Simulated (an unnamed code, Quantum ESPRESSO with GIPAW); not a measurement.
## Solid-state NMR of SiP2O7 by GIPAW

Aim: the magnetic shielding tensor of every site in SiP2O7 and the field gradients at its nuclei.

Main program and level: Quantum ESPRESSO with GIPAW 8.0dev (patched build); DFT, PBE, plane-wave PAW (pslibrary 1.0.0 recipes), scalar-relativistic, GIPAW; a patched development version of the program.

**1. The starting structure**

It takes space group P6_3/m (No. 176, hexagonal). Conventional cell: a = 4.716 Å, b = 4.716 Å, c = 11.917 Å, α = 90.00°, β = 90.00°, γ = 120.00°. Nearest to P lie 4 O at 1.53 to 1.56 Å. Nearest to Si lie 6 O at 1.77 Å. Nearest to O lie 1 P at 1.53 Å and 1 Si at 1.77 Å. O has 2 P at 1.56 Å nearest. Farther neighbours and most contacts between anions are not listed.

pw.x keeps only 6 of the group's operations on these coordinates and this grid; site symmetries below are those of the group.

The cell is an entry of the Crystallography Open Database; it need not be the form that is stable at ambient conditions.

This structure had its atoms relaxed beforehand (DFT, PBE, plane-wave PAW (pslibrary 1.0.0 recipes), Quantum ESPRESSO with GIPAW), starting from the database entry, since shieldings follow bond lengths closely.

**2. Ground state**

First the ground state. The response equations take the occupied wavefunctions as exact, so conv_thr is set much tighter than for an energy. No empty states are asked for: the response is solved without them. The mesh has a spacing of 0.39 Å⁻¹ at most. The PAW files were made with ld1.x from the pslibrary 1.0.0 recipes, with GIPAW reconstruction switched on.

File scf.in:

```
&control
  calculation = 'scf'
  prefix = 'x'
  outdir = './tmp/'
  pseudo_dir = './'
/
&system
  ibrav = 0
  nat = 20
  ntyp = 3
  ecutwfc = 55
  ecutrho = 330
  nbnd = 56
/
&electrons
  conv_thr = 1.0d-10
  mixing_beta = 0.7
  electron_maxstep = 100
/
ATOMIC_SPECIES
  P 30.974 P.pbe-n-kjpaw_psl.1.0.0-gipaw.UPF
  Si 28.085 Si.pbe-n-kjpaw_psl.1.0.0-gipaw.UPF
  O 15.999 O.pbe-n-kjpaw_psl.1.0.0-gipaw.UPF
CELL_PARAMETERS angstrom
  4.71580000 0.00000000 0.00000000
  -2.35790000 4.08400260 0.00000000
  0.00000000 0.00000000 11.91700000
ATOMIC_POSITIONS crystal
  P 0.33333333 0.66666667 0.62955267
  P 0.66666667 0.33333333 0.12955267
  P 0.33333333 0.66666667 0.89122128
  P 0.66666667 0.33333333 0.39122127
  Si -0.00000000 -0.00000000 0.51040196
  Si 0.00000000 0.00000000 0.01040196
  O 0.27380194 0.32809828 0.92373464
  O 0.32809828 0.05429635 0.42373464
  O 0.05429635 0.72619806 0.92373464
  O 0.72619806 0.67190172 0.42373464
  O 0.67190172 0.94570365 0.92373464
  O 0.94570365 0.27380194 0.42373464
  O 0.33333333 0.66666667 0.76038871
  O 0.66666667 0.33333333 0.26038871
  O 0.27382955 0.32807586 0.59707715
  O 0.32807586 0.05424631 0.09707715
  O 0.05424631 0.72617045 0.59707715
  O 0.72617045 0.67192414 0.09707715
  O 0.67192414 0.94575369 0.59707715
  O 0.94575369 0.27382955 0.09707715
K_POINTS automatic
  4 4 2 0 0 0
```

Started as:

```
$ mpirun -np 4 pw.x -nk 4 -in scf.in > scf.out
```

The program printed:

```text
using ibrav=0 with symmetry is DISCOURAGED, use correct ibrav instead

     bravais-lattice index     =            0
     lattice parameter (alat)  =       8.9116  a.u.
     unit-cell volume          =    1548.8342 (a.u.)^3
     number of atoms/cell      =           20
     number of atomic types    =            3
     number of electrons       =       112.00
     number of Kohn-Sham states=           56
     kinetic-energy cutoff     =      55.0000  Ry
     charge density cutoff     =     330.0000  Ry
     scf convergence threshold =      1.0E-10
     mixing beta               =       0.7000
     number of iterations used =            8  plain     mixing
     Exchange-correlation= SLA-PW-PBX-PBC
                           (   1   4   3   4   0   0   0)
[...]
P                 5.00    30.97400     P ( 1.00)
     Si                4.00    28.08500     Si( 1.00)
     O                 6.00    15.99900     O ( 1.00)

      6 Sym. Ops. (no inversion) found ( 3 have fractional translation)
[...]
number of k points=     8
[...]
Dense  grid:   156659 G-vectors     FFT dimensions: (  54,  54, 144)

     Smooth grid:    85283 G-vectors     FFT dimensions: (  45,  45, 108)

     Check: negative core charge=   -0.000004

     Initial potential from superposition of free atoms

     starting charge     111.9982, renormalised to     112.0000
     Starting wfcs are   80 randomized atomic wfcs

     Self-consistent Calculation

     iteration #  1     ecut=    55.00 Ry     beta= 0.70
     Davidson diagonalization with overlap
     ethr =  1.00E-02,  avg # of iterations =  2.0

     total energy              =    -895.06871162 Ry
     estimated scf accuracy    <       6.65764023 Ry

     iteration #  2     ecut=    55.00 Ry     beta= 0.70
     Davidson diagonalization with overlap
     ethr =  5.94E-03,  avg # of iterations =  6.2

     total energy              =    -899.59160822 Ry
     estimated scf accuracy    <       2.47153751 Ry

     iteration #  3     ecut=    55.00 Ry     beta= 0.70
     Davidson diagonalization with overlap
     ethr =  2.21E-03,  avg # of iterations =  3.9

     total energy              =    -899.64961290 Ry
     estimated scf accuracy    <       0.81182820 Ry

[...]
c_bands: 1 eigenvalues not converged on the other pools
[...]
total energy              =    -900.19062697 Ry
[...]
iteration # 32     ecut=    55.00 Ry     beta= 0.70
     Davidson diagonalization with overlap
     ethr =  1.00E-13,  avg # of iterations = 25.0

     total energy              =    -900.19062697 Ry
     estimated scf accuracy    <          2.9E-10 Ry

     iteration # 33     ecut=    55.00 Ry     beta= 0.70
     Davidson diagonalization with overlap
     ethr =  1.00E-13,  avg # of iterations =  9.5

     End of self-consistent calculation
     [one-electron energies left out]

!    total energy              =    -900.19062697 Ry
     total all-electron energy =     -6005.392547 Ry
     estimated scf accuracy    <          6.4E-11 Ry

     The total energy is the sum of the following terms:
     one-electron contribution =    -274.41073047 Ry
     hartree contribution      =     203.33908147 Ry
     xc contribution           =    -137.29203225 Ry
     ewald contribution        =    -318.80716361 Ry
     one-center paw contrib.   =    -373.01978211 Ry

     convergence has been achieved in  33 iterations
[...]
JOB DONE.
```

Run time: 5.5 min. Hardware: 4 MPI ranks of Arm Neoverse V1, shared host; peak memory 1.4 GiB.

It converged in 33 cycles to an estimated accuracy of 6e-11 Ry, on 8 irreducible k-points.

**3. Magnetic response**

A uniform field breaks periodicity, so gipaw.x applies it as a wave of small q and takes the limit. It solves for the first-order states, builds the induced current and gets the field at each nucleus by Biot–Savart; the PAW spheres add what the smooth waves miss near the nuclei. pawproj makes the reconstruction use the PAW data sets' own projectors.

File nmr.in:

```
&inputgipaw
  job = 'nmr'
  prefix = 'x'
  tmp_dir = './tmp/'
  restart_mode = 'from_scratch'
  verbosity = 'low'
  q_gipaw = 0.01
  spline_ps = .true.
  conv_threshold = 1.0d-11
  use_nmr_macroscopic_shape = .false.
  pawproj(1) = .true.
  pawproj(2) = .true.
  pawproj(3) = .true.
/
```

Started as:

```
$ mpirun -np 4 gipaw.x -in nmr.in > nmr.out
```

The program printed:

```text
[banner, memory and clock lines left out]
[a note of our patched build left out]

     Parallelizing q-star over 1 images

     IMPORTANT: XC functional enforced from input :
     Exchange-correlation= PBE
                           (   1   4   3   4   0   0   0)
     Any further DFT definition will be discarded
     Please, verify this is what you really want

     Check: negative core charge=   -0.000004
[...]
WARNING: some symmetry operations do not permute x, y and z, so the susceptibility and the shape term are
     wrong: all shieldings move alike (in wurtzite BN nosym gave 13 and 6 ppm more at 3 and 6 points an axis).
     Run pw.x with nosym, and raise the mesh until the susceptibility stays

     alpha_pv=     43.4163 eV

     spline_ps is .false., expect some extrapolation errors

     q-space interpolation up to    66.00 Rydberg

     GIPAW job: nmr
     NMR macroscopic correction: no
[...]
Computing the magnetic susceptibility     isolve=0    ethr=  0.1000E-10
     Starting from scratch
     k-point #    1 of     8      pool #  1    cpu time:       2.3
[...]
End of magnetic susceptibility calculation

     f-sum rule (1st term):
          -106.2019         -0.0004          0.0000
             0.0004       -106.2019          0.0000
             0.0000          0.0000       -106.1926

     f-sum rule (2nd term):
            -2.6166          0.0004          0.0000
            -0.0004         -2.6166          0.0000
             0.0000          0.0000         -2.6233

     f-sum rule (should be  -108.8097):
          -108.8186         -0.0000          0.0000
             0.0000       -108.8186          0.0000
             0.0000          0.0000       -108.8158

[... susceptibilities left out ...]
     Contributions to the NMR chemical shifts: -------------------------------

     Macroscopic shape contribution in ppm:                    0.00
             0.0000          0.0000          0.0000
             0.0000          0.0000          0.0000
             0.0000          0.0000          0.0000

     Core contribution in ppm:

     Atom  1  P   pos: ( -0.000000  0.577350  1.590903)  core sigma:         908.79
     Atom  2  P   pos: (  0.500000  0.288675  0.327384)  core sigma:         908.79
     Atom  3  P   pos: ( -0.000000  0.577350  2.252149)  core sigma:         908.79
     Atom  4  P   pos: (  0.500000  0.288675  0.988631)  core sigma:         908.79
     Atom  5  Si  pos: (  0.000000  0.000000  1.289805)  core sigma:         837.79
     Atom  6  Si  pos: (  0.000000  0.000000  0.026286)  core sigma:         837.79
     Atom  7  O   pos: (  0.109753  0.284141  2.334311)  core sigma:         271.07
     Atom  8  O   pos: (  0.300950  0.047022  1.070793)  core sigma:         271.07
     Atom  9  O   pos: ( -0.308803  0.628906  2.334311)  core sigma:         271.07
     Atom 10  O   pos: (  0.390247  0.581884  1.070793)  core sigma:         271.07
     Atom 11  O   pos: (  0.199050  0.819003  2.334311)  core sigma:         271.07
     Atom 12  O   pos: (  0.808803  0.237119  1.070793)  core sigma:         271.07
     Atom 13  O   pos: ( -0.000000  0.577350  1.921530)  core sigma:         271.07
     Atom 14  O   pos: (  0.500000  0.288675  0.658012)  core sigma:         271.07
     Atom 15  O   pos: (  0.109792  0.284122  1.508836)  core sigma:         271.07
     Atom 16  O   pos: (  0.300953  0.046979  0.245318)  core sigma:         271.07
     Atom 17  O   pos: ( -0.308839  0.628882  1.508836)  core sigma:         271.07
     Atom 18  O   pos: (  0.390208  0.581903  0.245318)  core sigma:         271.07
     Atom 19  O   pos: (  0.199047  0.819047  1.508836)  core sigma:         271.07
     Atom 20  O   pos: (  0.808839  0.237143  0.245318)  core sigma:         271.07

     Bare contribution in ppm:

     Atom  1  P   pos: ( -0.000000  0.577350  1.590903)  bare sigma:         -39.11
[...]
Atom  2  P   pos: (  0.500000  0.288675  0.327384)  bare sigma:         -39.11
[...]
Atom  3  P   pos: ( -0.000000  0.577350  2.252149)  bare sigma:         -39.11
[...]
Atom  4  P   pos: (  0.500000  0.288675  0.988631)  bare sigma:         -39.11
[...]
Atom  5  Si  pos: (  0.000000  0.000000  1.289805)  bare sigma:         -24.63
[...]
Atom  6  Si  pos: (  0.000000  0.000000  0.026286)  bare sigma:         -24.63
[...]
Atom  7  O   pos: (  0.109753  0.284141  2.334311)  bare sigma:          39.52
[...]
Atom  8  O   pos: (  0.300950  0.047022  1.070793)  bare sigma:          39.52
[...]
Atom  9  O   pos: ( -0.308803  0.628906  2.334311)  bare sigma:          39.52
[...]
Atom 10  O   pos: (  0.390247  0.581884  1.070793)  bare sigma:          39.52
[...]
Atom 11  O   pos: (  0.199050  0.819003  2.334311)  bare sigma:          39.52
[...]
Atom 12  O   pos: (  0.808803  0.237119  1.070793)  bare sigma:          39.52
[...]
Atom 13  O   pos: ( -0.000000  0.577350  1.921530)  bare sigma:          42.36
[...]
Atom 14  O   pos: (  0.500000  0.288675  0.658012)  bare sigma:          42.36
[...]
Atom 17  O   pos: ( -0.308839  0.628882  1.508836)  para_oo sigma:          -3.63
[...]
Atom 18  O   pos: (  0.390208  0.581903  0.245318)  para_oo sigma:          -3.63
[...]
Atom 19  O   pos: (  0.199047  0.819047  1.508836)  para_oo sigma:          -3.63
[...]
Atom 20  O   pos: (  0.808839  0.237143  0.245318)  para_oo sigma:          -3.63
[...]
Paramagnetic US L_R Q_R contribution in ppm:

     Atom  1  P   pos: ( -0.000000  0.577350  1.590903)  para_lq sigma:          25.01
[...]
Atom  2  P   pos: (  0.500000  0.288675  0.327384)  para_lq sigma:          25.01
[...]
Atom  3  P   pos: ( -0.000000  0.577350  2.252149)  para_lq sigma:          25.01
[...]
Atom  4  P   pos: (  0.500000  0.288675  0.988631)  para_lq sigma:          25.01
[...]
Atom  5  Si  pos: (  0.000000  0.000000  1.289805)  para_lq sigma:           5.57
[...]
Atom  6  Si  pos: (  0.000000  0.000000  0.026286)  para_lq sigma:           5.57
[...]
Atom  7  O   pos: (  0.109753  0.284141  2.334311)  para_lq sigma:        -203.87
[...]
Atom  8  O   pos: (  0.300950  0.047022  1.070793)  para_lq sigma:        -203.87
[...]
Atom  9  O   pos: ( -0.308803  0.628906  2.334311)  para_lq sigma:        -203.87
[...]
Atom 10  O   pos: (  0.390247  0.581884  1.070793)  para_lq sigma:        -203.87
[...]
Atom 11  O   pos: (  0.199050  0.819003  2.334311)  para_lq sigma:        -203.87
[...]
Atom 12  O   pos: (  0.808803  0.237119  1.070793)  para_lq sigma:        -203.87
[...]
Atom 13  O   pos: ( -0.000000  0.577350  1.921530)  para_lq sigma:        -202.55
[...]
Atom 14  O   pos: (  0.500000  0.288675  0.658012)  para_lq sigma:        -202.55
[...]
Atom 15  O   pos: (  0.109792  0.284122  1.508836)  para_lq sigma:        -203.88
[...]
Atom 16  O   pos: (  0.300953  0.046979  0.245318)  para_lq sigma:        -203.88
[...]
Atom 17  O   pos: ( -0.308839  0.628882  1.508836)  para_lq sigma:        -203.88
[...]
Atom 18  O   pos: (  0.390208  0.581903  0.245318)  para_lq sigma:        -203.88
[...]
Atom 19  O   pos: (  0.199047  0.819047  1.508836)  para_lq sigma:        -203.88
[...]
Atom 20  O   pos: (  0.808839  0.237143  0.245318)  para_lq sigma:        -203.88
[...]
Total NMR chemical shifts in ppm: ---------------------------------------
     (adopting the Simpson convention for anisotropy and asymmetry)-----------

     Atom  1  P   pos: ( -0.000000  0.577350  1.590903)  Total sigma:         334.65
           364.3657         21.8260          0.0000
           -21.8260        364.3657         -0.0000
             0.0000         -0.0000        275.2266

     P       1    anisotropy:    -89.14    eta:    0.0000
[...]
Atom  2  P   pos: (  0.500000  0.288675  0.327384)  Total sigma:         334.65
[... its tensor is left out ...]
     Atom  3  P   pos: ( -0.000000  0.577350  2.252149)  Total sigma:         334.72
           364.3879         21.8231         -0.0000
           -21.8231        364.3879          0.0000
            -0.0000          0.0000        275.3831

     P       3    anisotropy:    -89.00    eta:    0.0000
[...]
Atom  4  P   pos: (  0.500000  0.288675  0.988631)  Total sigma:         334.72
[... its tensor is left out ...]
     Atom  5  Si  pos: (  0.000000  0.000000  1.289805)  Total sigma:         525.66
           524.7566        -11.9014         -0.0000
            11.9014        524.7566         -0.0000
            -0.0000         -0.0000        527.4701

     Si      5    anisotropy:      2.71    eta:    0.0000
[...]
Atom  6  Si  pos: (  0.000000  0.000000  0.026286)  Total sigma:         525.66
[... its tensor is left out ...]
     Atom  7  O   pos: (  0.109753  0.284141  2.334311)  Total sigma:         142.50
           119.0404        -13.2964          0.6696
            -9.8112        182.2407        -22.3863
            -1.9269        -22.2529        126.2330

     O       7    anisotropy:     73.69    eta:    0.1786
[...]
Atom  8  O   pos: (  0.300950  0.047022  1.070793)  Total sigma:         142.50
[... its tensor is left out ...]
     Atom  9  O   pos: ( -0.308803  0.628906  2.334311)  Total sigma:         142.50
[... its tensor is left out ...]
     Atom 10  O   pos: (  0.390247  0.581884  1.070793)  Total sigma:         142.50
[... its tensor is left out ...]
     Atom 11  O   pos: (  0.199050  0.819003  2.334311)  Total sigma:         142.50
[... its tensor is left out ...]
     Atom 12  O   pos: (  0.808803  0.237119  1.070793)  Total sigma:         142.50
[... its tensor is left out ...]
     Atom 13  O   pos: ( -0.000000  0.577350  1.921530)  Total sigma:         154.10
           116.3858          3.6904          0.0000
            -3.6904        116.3858         -0.0000
            -0.0000          0.0000        229.5175

     O      13    anisotropy:    113.13    eta:    0.0000
[...]
Atom 14  O   pos: (  0.500000  0.288675  0.658012)  Total sigma:         154.10
[... its tensor is left out ...]
     Atom 15  O   pos: (  0.109792  0.284122  1.508836)  Total sigma:         142.46
           119.0056        -13.3172         -0.6722
            -9.8266        182.2183         22.3480
             1.9318         22.2205        126.1704

     O      15    anisotropy:     73.68    eta:    0.1787
[...]
Atom 16  O   pos: (  0.300953  0.046979  0.245318)  Total sigma:         142.46
[... its tensor is left out ...]
     Atom 17  O   pos: ( -0.308839  0.628882  1.508836)  Total sigma:         142.46
[... its tensor is left out ...]
     Atom 18  O   pos: (  0.390208  0.581903  0.245318)  Total sigma:         142.46
[... its tensor is left out ...]
     Atom 19  O   pos: (  0.199047  0.819047  1.508836)  Total sigma:         142.46
[... its tensor is left out ...]
     Atom 20  O   pos: (  0.808839  0.237143  0.245318)  Total sigma:         142.46
[... its tensor is left out ...]
```

Run time: 26 min. Hardware: 4 MPI ranks; peak memory 0.8 GiB; 1.7 h of CPU time.

The f-sum rule is met to 0.0089 of 108.8 (0.008 %). Converged shieldings require that this miss be small, but a small miss does not prove them. gipaw.x warns that with these symmetry operations the susceptibility and the shape term are unreliable; the other terms are not touched.

From the symmetric part of each tensor, with principal values σ11 ≤ σ22 ≤ σ33: σ_iso is their mean, the span is σ33 − σ11 and the skew 3(σ_iso − σ22)/span. (gipaw.x prints an anisotropy in another convention.)

```tsv
site	atom no.	atoms in cell	σ_iso (ppm)	span (ppm)	skew
P	1	4	334.7	89.1	-1.00
Si	5	2	525.7	2.7	1.00
O(1)	7	12	142.5	78.1	0.78
O(2)	13	2	154.1	113.1	1.00
```

The macroscopic shape term is switched off. For a spherical sample the valence susceptibility of this run would add about 8 ppm to every site, a rough estimate, since the susceptibility converges slowly and lacks part of the PAW terms, above all in hexagonal and trigonal cells. Differences within the crystal don't depend on it, but shieldings of different compounds can't be compared to better than a few ppm without it.

An axis of order three or more runs through P, Si and O(2), so two principal values coincide and the skew is ±1. In this run the largest span is that of O(2) (site symmetry -6), with principal values 116.4, 116.4 and 229.5 ppm.

How the isotropic values are made up (ppm). The core part is that of the free atom's core; bare is the current of the smooth valence states; the last two are what the PAW spheres add to the diamagnetic and the paramagnetic current:

```tsv
site	core	bare	reconstruction, dia	reconstruction, para
P	908.8	-39.1	-1.9	-533.1
Si	837.8	-24.6	1.6	-289.1
O(1)	271.1	39.5	18.1	-186.2
O(2)	271.1	42.4	18.9	-178.2
```

(Part 1 of 2 ends here.)

[Banner, clock, file and message-heading lines were taken out of the pw.x and gipaw.x logs.]

[Logs are printed without paths, hosts, clocks, repeated set-up lines and the standing remarks that a program may print on its own settings, such as how far it seeks lower states.]

[Hosts, paths, dates, database ids (printed as entryN), source tags and the programs' standing remarks are cut or masked in the printed files.]

[Where no reference line passes its bar on scatter, no shift is given, so a measured shift of this compound may stand uncompared.]
